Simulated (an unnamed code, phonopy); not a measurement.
# KI: free energy at 300 K against volume, fitted and tested on a withheld row

System: KI, 1 K and 1 I in the cell, space group Fm-3m. From the study “KI (Fm-3m): thermal expansion from first principles”.

Method: DFT LDA, spin-orbit coupling, plane waves, PAW (unnamed code).

Computed values, one withheld:

| volume (Å³/atom) | free energy at 300 K (meV/atom) |
| --- | --- |
| 39.663 | 4.70 |
| 40.261 | 3.34 |
| 41.211 | 2.80 |
| 42.008 | ? |
| 42.82 | 5.72 |

**Question.** Choose a law, fit it, and give the withheld free energy at 300 K (volume = 42.008 Å³/atom).

**Law.** Energy against volume follows the Birch–Murnaghan form, which is a polynomial in the Eulerian strain: second order (which fixes B′ at 4), a parabola in t = (V/41.211)^(−2/3) − 1. In symbols, E = c0 + c1 t + c2 t², with free energy at 300 K in meV/atom.

**Fit.** Least squares on 4 rows gives c0 = 2.7923, c1 = -22.5073 and c2 = 3716.1.

| volume (Å³/atom) | t | computed | fit | computed − fit |
| --- | --- | --- | --- | --- |
| 39.663 | 0.025853 | 4.70 | 4.694 | 0.006 |
| 40.261 | 0.015669 | 3.34 | 3.352 | -0.012 |
| 41.211 | 0 | 2.80 | 2.792 | 0.008 |
| 42.82 | -0.02521 | 5.72 | 5.721 | -0.001 |

The slope vanishes at t = 0.003028, so the minimum lies at V = 41.211 × (1 + t)^(−3/2) = 41.02 Å³/atom. There B = V d²E/dV² = (4/9)(1 + t)² (d²E/dt²) / V = 13 GPa.

**Prediction.** At volume = 42.008 Å³/atom, t = -0.012689, so the law predicts 3.676 meV/atom. The computed value is 3.70 meV/atom, 0.024 above the prediction. The row lies between fitted rows, so this is an interpolation.

Measured cost of this study's runs, whether or not they are used above (unnamed code, LDA, spin-orbit, KI, 2 atoms, k-mesh 8×8×8), all on 4 threads of Arm Neoverse V1, shared host:

| run | cutoff | q-mesh | wall time |
| --- | --- | --- | --- |
| cell relaxation | 420 eV | – | 24 s |
| DFPT phonons and thermal expansion | 487.2 eV | 2×2×2 | 20 min |

[Hosts, paths, dates, database ids (printed as entryN), source tags and the programs' standing remarks are cut or masked in the printed files.]

[A step with changed settings may run another functional than the one named; its input shows which.]
